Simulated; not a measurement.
**TiS (P-6m2): coupling and resistivity against added charge**

How do λ and ρ of TiS (P-6m2) move with the band filling? The first relaxation steps of the session are not shown, so no cell shown is the starting entry, unless a step says so.

Program: an electronic-structure code. Level of theory: DFT PBEsol, scalar-relativistic, plane waves, PAW; PAW set soft_1. Results are calculated unless marked as measured.

### 1. The cell after earlier relaxation steps

It takes space group P-6m2 (No. 187, hexagonal). Conventional cell: a = 3.221 Å, b = 3.221 Å, c = 3.185 Å, α = 90.00°, β = 90.00°, γ = 120.00°. Nearest to Ti lie 6 S at 2.45 Å. Nearest to S lie 6 Ti at 2.45 Å. Farther neighbours and most contacts between anions are not listed.

### 2. Relaxing tightly for phonons

Phonons are second derivatives about the minimum, so the remaining forces must be small: the thresholds are tightened. Earlier relaxation steps are not shown.

File input.yaml:

```yaml
crystal:
  lattice:
    - [3.2205692644, 0.0, 0.0]
    - [-1.6102846322, 2.7890947976, 0.0]
    - [0.0, 0.0, 3.1847067608]
  atoms:
    - { symbol: Ti, position: [0.6666666667, 0.3333333333, 0.0] }
    - { symbol: S, position: [0.0, 0.0, 0.5] }
kpoints:
  mp_grid: { grid: [12, 12, 10] }
hamiltonian:
  xc: pbesol
  pseudopotentials: { kind: paw, paw: { folder: soft_1 }, xc_functional: pbe }
scf:
  occupations: { method: methfessel_paxton, width: 0.2 }
output:
  forces: true
  stress: true
  eigenvalues: true
relax:
  adjacent_minimum: "off"
  f_tol: 0.001
  max_steps: 60
  cell: { stress_tol: 0.01 }
```

Started as:

```sh
> dft run input.yaml --threads 4 --pin off --max-ram 12288MiB --backend cpu --events-out ev --progress --plain --runs-dir out
```

Numbers of over 12 decimals in the logs are rounded to 6 here.

Log:

```text
[the first part of the log is left out]
  E_xc         = -206.015548
  E_vxc        = -231.291163  (∫ρ·V_xc dr)
  E_paw        = -1609.426979  (= ΣΔE_a)
  E_vpaw       = -182.685582  (= ΣTr[D̂ρ^β])
  E_aug_tail   = -0.000081  (compensation charges beyond the density's cutoff)
  E_ewald      = -1453.007117
  E_core_change = 0.201334  (= ΣΔE_core)
  E_smearing   = 0.002144  (= −TS)
  E_closure    = 0.000000  (closes the sum)
  Σ components = -3362.084136   (vs F -3362.084136, Δ=0.00e0)
--- Forces (eV/Å), atoms counted from 1 ---
  atom   1  Ti     0.00000000     0.00000000    -0.00000000
  atom   2  S     -0.00000000     0.00000000    -0.00000000
  max |Σ_I F_I| component: 4.63e-17 eV/Å
--- Stress (GPa, compression-positive) ---
       -0.000468       0.000000       0.000000
       -0.000000      -0.000468      -0.000000
        0.000000      -0.000000      -0.000607
  P = ⅓ Tr σ = -0.0005 GPa (-0.005 kbar)
--- Band table (eV; the first three rows and the last of 114) ---
  k-point 0: bands = ["-42.8387", "-19.2769", "-19.0889", "-19.0889", "-1.8894", "10.8912", "10.8912", "11.3172", "11.7625", "15.4222", "15.4222", "16.8525", "16.8525"]
  k-point 1: bands = ["-42.8370", "-19.2985", "-19.0871", "-19.0871", "-1.7733", "10.1424", "10.9508", "10.9508", "12.7249", "15.0530", "15.0530", "17.0694", "17.0694"]
  k-point 2: bands = ["-42.8328", "-19.3545", "-19.0823", "-19.0823", "-1.4483", "8.6814", "11.1076", "11.1076", "13.7340", "14.4663", "14.4663", "17.1438", "17.1438"]
  k-point 113: bands = ["-42.7922", "-19.4220", "-19.2388", "-19.2136", "0.6002", "7.3987", "7.7728", "9.2182", "13.8791", "16.2749", "16.6061", "17.5399", "18.4036"]
--- Relaxed structure (3 steps of the walk, 3 accepted, 1 SCFs on fresh bases) ---
  F+E_penalty+E_count = -3362.08413567 eV   max|allowed force component| = 1.388e-17 eV/Å   (the final SCF, on the basis selected at the relaxed cell)
  cell:  # Å, volume = 28.6032 Å³
    - [3.220085, 0.0, 0]
    - [-1.610043, 2.788676, 0]
    - [0, 0, 3.185288]
  atoms:
    - { symbol: Ti, position: [0.666667, 0.333333, 0] }
    - { symbol: S, position: [-2.7755575615628914e-17, 0, 0.5] }
```

Elapsed: 4 s, on 4 threads of Arm Neoverse V2, shared host; peak memory 0.44 GiB; 15 s of CPU time.

Little changed from the start: no atom moved by 0.005 Å and no cell edge by 0.1 %.

Numbers from this step:

| Property | Result |
| --- | --- |
| pressure | -5.15e-4 GPa |
| volume per atom | 14.30 Å³/atom |
| metallic on mesh | yes |
| gap on the k-mesh | 0 eV |

The largest force is now zero by symmetry and the largest stress component 6.1e-4 GPa, small enough for phonons.

### 3. Resistivity: q 3×3×2, k 9×9×8, scattering 12×12×12

Phonons, couplings and the Boltzmann equation in one run.

File input.yaml:

```yaml
crystal:
  lattice:
    - [3.2200851925, 0.0, 0.0]
    - [-1.6100425962, 2.788675579, 0.0]
    - [0.0, 0.0, 3.185288203]
  atoms:
    - { symbol: Ti, position: [0.6666666667, 0.3333333333, 0.0] }
    - { symbol: S, position: [0.0, 0.0, 0.5] }
kpoints:
  mp_grid: { grid: [9, 9, 8] }
hamiltonian:
  xc: pbesol
  pseudopotentials: { kind: paw, paw: { folder: soft_1 }, xc_functional: pbe }
scf:
  occupations: { method: methfessel_paxton, width: 0.2 }
output:
  eigenvalues: true
phonons:
  method: dfpt
  qmesh: [3, 3, 2]
  temperatures: { t_max: 1000, t_step: 50 }
  qpath:
    path:
      - [[0.0, 0.0, 0.0], [0.5, 0.0, 0.0], [0.33333333, 0.33333333, 0.0], [0.0, 0.0, 0.0], [0.0, 0.0, 0.5], [0.5, 0.0, 0.5], [0.33333333, 0.33333333, 0.5], [0.0, 0.0, 0.5]]
      - [[0.5, 0.0, 0.5], [0.5, 0.0, 0.0]]
      - [[0.33333333, 0.33333333, 0.5], [0.33333333, 0.33333333, 0.0]]
    npoints: 10
  electrical_resistivity:
    mesh: [12, 12, 12]
    temperatures: [20.0, 50.0, 77.0, 100.0, 150.0, 200.0, 300.0, 400.0, 600.0, 800.0]
```

Log:

```text
Warning: phonons: the dynamical matrix that this run interpolates holds no multipole term above the dipole-dipole one, and a site of this crystal is no centre of inversion, so its interpolated transverse optical and acoustic branches and sound speeds can stay off near Gamma, and the density of states and the thermodynamics with them. What a run solves at a wave vector of phonons.qpoints, Gamma apart, where the deck admits one, is free of this, and under fd what a larger phonons.supercell samples
[...]
Crystal: 2 atoms, lattice volume = 28.603 Å³
Basis set: ecut = 420 eV, 551 PW (Γ), exchange–correlation on 48×48×48 points (8 copies of the dense FFT grid, shifted against one another)
Bands: 13, of which v1, the nominal top of the filled ones, is band 9 counted from 1 (8 counted from 0)
Symmetry: 12 space group operations
k-points: 60 of 648 (time reversal used)
[...]
SCF iter   1: F=—  HF=-3362.299372 eV  |F-HF|=—  |Δ(HF+E_count)|=         —  Δρ=4.42e-2  dr2=8.41e-1  ethr=3.10e-3  ⟨swp⟩=5.1  Hψ=4354  notcnv=0
[...]
SCF iter   9: F=-3362.082238 eV  HF=-3362.082238 eV  |F-HF|=4.55e-13  |Δ(HF+E_count)|=  1.05e-11  S|Δr|=    0.00e0  Δρ=6.19e-8  dr2=7.31e-13  ethr=1.00e-12  ⟨swp⟩=6.8  Hψ=3922  notcnv=0
SCF 1 converged in 9 iterations: F = -3362.082238 eV  dr2 = 7.31e-13
[...]
iter 1 solved again at ethr=1.64e-8 eV; its pass at ethr=3.10e-3 eV (dr2=2.96e-6 eV) is discarded
SCF iter   1: F=—  HF=-3362.082238 eV  |F-HF|=—  |Δ(HF+E_count)|=         —  Δρ=7.92e-7  dr2=1.66e-10  ethr=1.64e-8  ⟨swp⟩=4.2  Hψ=7374  notcnv=0
eigensolver tolerance schedule: the retry pair's looser diagonalisation over-reported the residual by 17827.84 of it (diagonalisation noise at 0.10 of the residual, at the tolerance the schedule requests for it); recorded, not acted on — ethr = c·dr2/N_el stays at c = 1.0e-1
[...]
SCF iter   2: F=—  HF=-3362.082238 eV  |F-HF|=—  |Δ(HF+E_count)|=   7.40e-7  S|Δr|=    0.00e0  Δρ=4.70e-7  dr2=5.90e-11  ethr=1.00e-12  ⟨swp⟩=3.6  Hψ=1678  notcnv=0
[...]
SCF iter   4: F=-3362.082238 eV  HF=-3362.082238 eV  |F-HF|=2.73e-12  |Δ(HF+E_count)|=  5.00e-12  S|Δr|=    0.00e0  Δρ=8.62e-8  dr2=1.81e-12  ethr=1.00e-12  ⟨swp⟩=3.0  Hψ=1970  notcnv=0
SCF 2 converged in 4 iterations: F = -3362.082238 eV  dr2 = 1.81e-12
phonons: the bands overlap, so this run is a metal and interpolates without the dipole-dipole term. If the crystal is really an insulator or semiconductor, its LO-TO splitting is missing
NSCF: frozen V_eff on 60 k-points
WARN: eigensolver did not converge in 2 slots of this pass, the one above among them; of largest residual over every band (k=59): 1 band(s) unlocked (lowest unlocked band 12, counted from 0; max residual 4.72e-5 eV among the unlocked bands, 4.72e-5 eV over every band); of lowest unlocked band (k=44): band 12
[...]
DFPT response loops at q = (0, 0, 0) (fractional): preconditioner auto → Kerker (q_TF=auto, 2.526 Å⁻¹) (partly filled bands, converged f_vac=0.000); β = 1.00, the filter's whole step (`scf.mixing.beta` (0.50) is not read by the response loops under this deck's `scf.mixing.preconditioner`; to damp them name `kerker` or `kerker_dos`, under which they read `scf.mixing.beta`, and type it under 1.00, their step now; both keys bind the ground state too); Broyden in place of MSR1
[...]
SCF iter   1: F=—  HF=-3362.299372 eV  |F-HF|=—  |Δ(HF+E_count)|=         —  Δρ=4.42e-2  dr2=8.41e-1  ethr=3.10e-3  ⟨swp⟩=5.1  Hψ=4354  notcnv=0
[...]
SCF iter   9: F=-3362.082238 eV  HF=-3362.082238 eV  |F-HF|=4.55e-13  |Δ(HF+E_count)|=  1.05e-11  S|Δr|=    0.00e0  Δρ=6.25e-8  dr2=7.27e-13  ethr=1.00e-12  ⟨swp⟩=3.0  Hψ=1830  notcnv=0
SCF 3 converged in 9 iterations: F = -3362.082238 eV  dr2 = 7.27e-13
[...]
SCF converged after 9 iterations
Stability not checked: this state was not tested for a lower state beside it, because cold or Methfessel-Paxton smearing, or corrected tetrahedra, fill the levels in a way that the test cannot read (fill_not_monotonic; see scf.lower_state_search)
Free energy (F): -3362.082238 eV
[...]
Internal energy: -3362.084342 eV  (E = F + TS)
E sigma→0 (E₀):  -3362.082764 eV
Entropy (-TS):   0.002105 eV (1.052 meV/atom)
Fermi energy:    14.040080 eV
[...]
--- Band table (eV; the first three rows and the last of 60) ---
  k-point 0: bands = [... 5 lower, 10.8915, 10.8915, 11.3173, 11.7612, 15.4203, 15.4203, 16.8527, 16.8527]
  k-point 1: bands = [... 5 lower, 9.7794, 10.9831, 10.9831, 12.9829, 14.9015, 14.9015, 17.1270, 17.1270]
  k-point 2: bands = [... 5 lower, 7.9785, 11.2026, 11.2026, 14.2196, 14.2309, 14.2309, 17.0072, 17.0072]
  k-point 59: bands = [... 5 lower, 7.3985, 7.7732, 9.2179, 13.8796, 16.2724, 16.6043, 17.5400, 18.4038]
--- Phonons (Γ-DFPT): 4 representative perturbations + reference (Σ response iterations 16) ---
  ASR residual: 1.731e-5 → 0.000e0 eV/Å²; symmetrization residual: 1.417e-7 eV/Å²
  ASR residual per site (eV/Å²): 1.73e-5 8.09e-6
  Γ frequencies (cm⁻¹): 0.00 0.00 0.00 336.79 388.62 388.62
--- Phonons (arbitrary-q DFPT): 6 irreducible q on the 3×3×2 mesh ---
  q = [0.0000, 0.0000, 0.0000] (star 1, of the zone-centre solve; hermiticity 2.66e-8, symmetrization 4.20e-11): -0.00 0.00 0.00 336.79 388.62 388.62
  q = [0.0000, 0.0000, -0.5000] (star 1, 4 solved perturbations in 370 linear systems a pass and spin channel, the states on 125 of 648 k-point pairs; hermiticity 1.74e-9, symmetrization 8.71e-10): 270.66 270.66 273.74 273.74 325.38 361.96
  q = [0.0000, 0.3333, 0.0000] (star 6, 6 solved perturbations on 225 of 648 k-point pairs; hermiticity 1.41e-8, symmetrization 2.13e-10): 148.54 210.60 259.00 338.71 370.85 383.53
[...]
sum rule: each row above includes the acoustic sum rule's correction from the zone centre's row sums; it moved no ω² by more than (0.31 cm⁻¹)²
  mesh force constants: q→R imaginary residual 0.00e0; ASR residual 1.731e-5 → 0.000e0 eV/Å²; symmetrization residual 1.066e-14 eV/Å²
  interpolated dispersion: 93 rows × 6 modes
  density of states and harmonic sums: on the 24×24×20 q-mesh, interpolated from the force constants of a 3×3×2 supercell (no non-analytic term)
  largest difference from the sums on the solved wave vectors: F 2.76e-2 eV, S 4.19e-5 and C_V 1.43e-5 eV/K
  zero-point energy: 0.110285 eV/cell   skipped modes (ω ≤ 0): 3   left out of the sums: 4.34e-5 of the cell's modes: C_V's classical limit lies that fraction below 3 k_B per atom; for a crystal, a wire or a layer, F and S can be off by more, and a phonons.interpolated_qmesh denser along its periods is the remedy for the sampling
--- Electrical resistivity: potentials and phonons of a 3×3×2 supercell ---
  scattering by harmonic phonons alone, with no dipole-dipole term; scattering by other electrons, impurities, surfaces and spin disorder is left out, and so is spin–orbit coupling
  the resistivity is that of a variational response, whose dependence on the energy is improved iteratively
  at the Fermi level of each mesh (of a tensor a third of its trace):
           mesh   spin    states/(eV spin)  plasma energy (eV)         λ      λ_tr    ħω_log (meV)
       12×12×12                     0.1491              1.3327    0.0365    0.0587          22.068
          6×6×6                     2.1112              1.7963    0.1414    0.8403          32.258
          3×3×3                    16.0530              1.8444    0.9325    3.0202          31.552
  resistivity on the deck's mesh, µΩ·cm:
     T (K)       trace/3  mesh converged            xx            yy            zz    lowest order   relaxation time
     20.00     9.3324e-3              no     6.5419e-3     6.5419e-3     1.4913e-2       3.5532e-2         1.1205e-2
     50.00     3.1106e-1              no     1.9704e-1     1.9704e-1     5.3910e-1       6.6662e-1         3.3596e-1
     77.00      1.3925e0              no      1.0482e0      1.0482e0      2.0811e0        2.3990e0          1.4695e0
    100.00      3.1458e0              no      2.5504e0      2.5504e0      4.3366e0        4.8874e0          3.3026e0
    150.00      8.6729e0              no      7.4580e0      7.4581e0      1.1103e1        1.2105e1          8.9946e0
    200.00      1.4933e1              no      1.3120e1      1.3120e1      1.8559e1        1.9906e1          1.5338e1
    300.00      2.6682e1              no      2.3955e1      2.3956e1      3.2136e1        3.4440e1          2.7122e1
    400.00      3.6980e1              no      3.3554e1      3.3554e1      4.3832e1        4.7436e1          3.7451e1
    600.00      5.5668e1              no      5.0872e1      5.0872e1      6.5260e1        7.2591e1          5.6293e1
    800.00      7.3336e1              no      6.6999e1      6.6999e1      8.6009e1        1.0193e2          7.4167e1
  mean free path at 20 K (of a tensor a third of its trace): 302400 nm by what each carries, 103639 by the Fermi surface alone
  Hall coefficient in a weak field at 20 K (a third of the trace): 2.559e-8 m³/C (how far it moves between the two finest meshes is not known); by each state's relaxation time: 2.811e-8 m³/C; by a constant relaxation time: 1.273e-8 m³/C
[...]
the resistivity times a path that all electrons share, by the Fermi surface of the deck's mesh alone (a third of the trace): 9.160e-15 Ω·m²
  not converged in the mesh (λ; λ_tr; the resistivity at 20 K by 98.61 %; the resistivity at 50 K by 69.90 %; the resistivity at 77 K by 49.86 %; the resistivity at 100 K by 41.34 %; the resistivity at 150 K by 30.29 %; the resistivity at 200 K by 26.96 %; the resistivity at 300 K by 23.59 %; the resistivity at 400 K by 23.21 %; the resistivity at 600 K by 25.96 %; the resistivity at 800 K by 23.21 %): between neighb [...]
  vibrations of 18 cells: unjudged by the run; compare a larger repeat
  the changes of the potential over all sites missed a rigid shift's by 0.00 % (the site terms' by 0.01 %)
  between the force constants' wavevectors the phonons are obtained by Fourier interpolation alone: along a vector of fewer than three repeats the shortest translation of the supercell is 6.371 Å, and under 7.500 Å the phonon self-energy is left out by default: enlarge phonons.supercell (under dfpt, phonons.qmesh)
```

It took 53 s on 4 threads; peak memory 0.65 GiB; 3.3 min of CPU time.

This step gave:

```
zero point energy                                                              : 0.1103 eV/cell
share of imaginary modes in the plain interpolation between solved wavevectors : 0
highest frequency, solved or plainly interpolated                              : 403.3 cm⁻¹
Debye temperature (second moment)                                              : 569 K
resistivity at 300 K                                                           : 26.68 μΩ cm, mean of the axes
coupling constant λ                                                            : 0.03647
density of states at the Fermi level                                           : 0.1491 states/eV a spin and cell
log mean phonon energy ħω_log                                                  : 22.07 meV
transport coupling constant λ_tr                                               : 0.05911, 0.05911, 0.05778 (xx, yy, zz)
Drude plasma energy                                                            : 1.439, 1.439, 1.091 eV (xx, yy, zz)
resistivity times mean free path                                               : 73.81, 73.81, 127.2 × 10⁻¹⁶ Ω m² (xx, yy, zz)
second-moment phonon energy ħω₂                                                : 31.08 meV, from the broadened α²F curve
coupling λ by branch                                                           : 0.00748, 0.00629, 0.0117, 0.00265, 0.00457, 0.00381 (branches by rank of frequency)
```

Solved on the 3×3×2 mesh alone; all other wavevectors are interpolated. Phonon branches along the path, in cm⁻¹:

```tsv
point	branch 1	branch 2	branch 3	branch 4	branch 5	branch 6
Γ	0	0	0	337	389	389
halfway	122	166	211	341	377	386
M	171	258	302	329	364	378
halfway	197	272	296	324	360	380
K	224	290	296	309	354	382
halfway	144	188	230	340	376	383
Γ	0	0	0	337	389	389
halfway	148	148	216	357	357	359
A	271	271	274	274	325	362
halfway	239	265	284	294	363	387
L	222	253	293	314	391	403
halfway	226	236	288	335	386	403
H	224	230	283	352	381	403
halfway	235	255	286	308	372	389
A	271	271	274	274	325	362
jump to L	222	253	293	314	391	403
halfway	223	237	279	351	359	395
M	171	258	302	329	364	378
jump to H	224	230	283	352	381	403
halfway	247	250	260	352	370	386
K	224	290	296	309	354	382
```

The phonon branches as a text plot (rows in cm⁻¹):

```
    395 |***             ****        ************    ****  ***
    378 |  ****************  *      *      **** ****  *  ***  ***
    361 |    **********       ****** *           *  *  ******* **
    344 |*****         *********    *      ****   *   ***     *
    328 |     *****  **           **      *    *   **    **
    311 |          **           **    ****      *    *         **
    294 |     ********          **  *******    * **  *  ***    *
    277 |         *   *           ****     **** *****  *   *  ***
    260 |    * ***   * *          ** ****       ** * **  ** ***
    244 |     *       *        * *  **   **    ****    **   ***
    227 |          **  *        *     **********     ***   *   **
    210 |   **    *  *                                  *
    193 |        *    * *
    176 |  *   **             **                         **
    160 |   ***        ***
    143 |  *                 *
    126 |   *           **    *
    109 |  *              *
     92 | *              *   *
     76 | *               *
     59 | *               **
     42 |*                 **
     25 |*                 **
      8 |
         Γ     M   K       Γ     A      L   H      A|L   M|H    K
```

The Eliashberg function α²F has structure finer than the step of the table below, so its rows give means over 1 meV, whole bins alone (the curve runs from 0.195 to 49.8 meV). Peaks (meV: height): α²F 30.7: 0.0188, 35.0: 0.0254, 42.0: 0.0311, 45.5: 0.0479, 47.1: 0.0528, 49.0: 0.0524; α²F tr 28.7: 0.0489, 35.0: 0.0754, 42.0: 0.073, 45.5: 0.170, 47.1: 0.129, 49.0: 0.117.

Table of Eliashberg function α²F by phonon energy; means over each step:

```tsv
phonon energy (meV)	α²F	α²F tr
2	0	0
3	8.6e-5	9.0e-6
4	2.7e-4	9.0e-5
5	7.0e-4	1.9e-4
6	0.00185	4.5e-4
7	0.00317	9.0e-4
8	0.00424	0.00149
9	0.00494	0.00201
10	0.00576	0.00249
11	0.00631	0.00285
12	0.00662	0.00313
13	0.00670	0.00337
14	0.00678	0.00364
15	0.00680	0.00389
16	0.00690	0.00416
17	0.00710	0.00457
18	0.00729	0.00496
19	0.00730	0.00536
20	0.00728	0.00583
21	0.00707	0.00650
22	0.00679	0.00738
23	0.00624	0.00802
24	0.00565	0.00877
25	0.00525	0.00933
26	0.00516	0.00969
27	0.00610	0.0119
28	0.0146	0.0340
29	0.0154	0.0415
30	0.0133	0.0294
31	0.0111	0.0228
32	0.00369	0.00812
33	0.0114	0.0305
34	0.0162	0.0462
35	0.0206	0.0610
36	0.00795	0.0298
37	0.00383	0.0170
38	0.00101	0.00325
39	0.00296	0.0103
40	0.00755	0.0291
41	0.00986	0.0281
42	0.0213	0.0468
43	0.0130	0.0250
44	0.0112	0.0253
45	0.0228	0.0766
46	0.0305	0.0908
47	0.0424	0.0962
48	0.0357	0.0578
49	0.0391	0.0863
```

Resistivity, by row:

```tsv
T (K)	ρ_xx (μΩ cm)	ρ_yy	ρ_zz	ρ by Ziman's lowest order, mean	ρ by relaxation times, mean	within 2 % of the coarser mesh
20	0.006542	0.006542	0.01491	0.03553	0.0112	no
50	0.197	0.197	0.5391	0.6666	0.336	no
77	1.048	1.048	2.081	2.399	1.469	no
100	2.55	2.55	4.337	4.887	3.303	no
150	7.458	7.458	11.1	12.1	8.995	no
200	13.12	13.12	18.56	19.91	15.34	no
300	23.96	23.96	32.14	34.44	27.12	no
400	33.55	33.55	43.83	47.44	37.45	no
600	50.87	50.87	65.26	72.59	56.29	no
800	67	67	86.01	101.9	74.17	no
```

[end of part 1 of 4]

[Logs are printed without paths, hosts, clocks, repeated set-up lines and the standing remarks that a program may print on its own settings, such as how far it seeks lower states.]

[Hosts, paths, dates, database ids (printed as entryN), source tags and the programs' standing remarks are cut or masked in the printed files.]
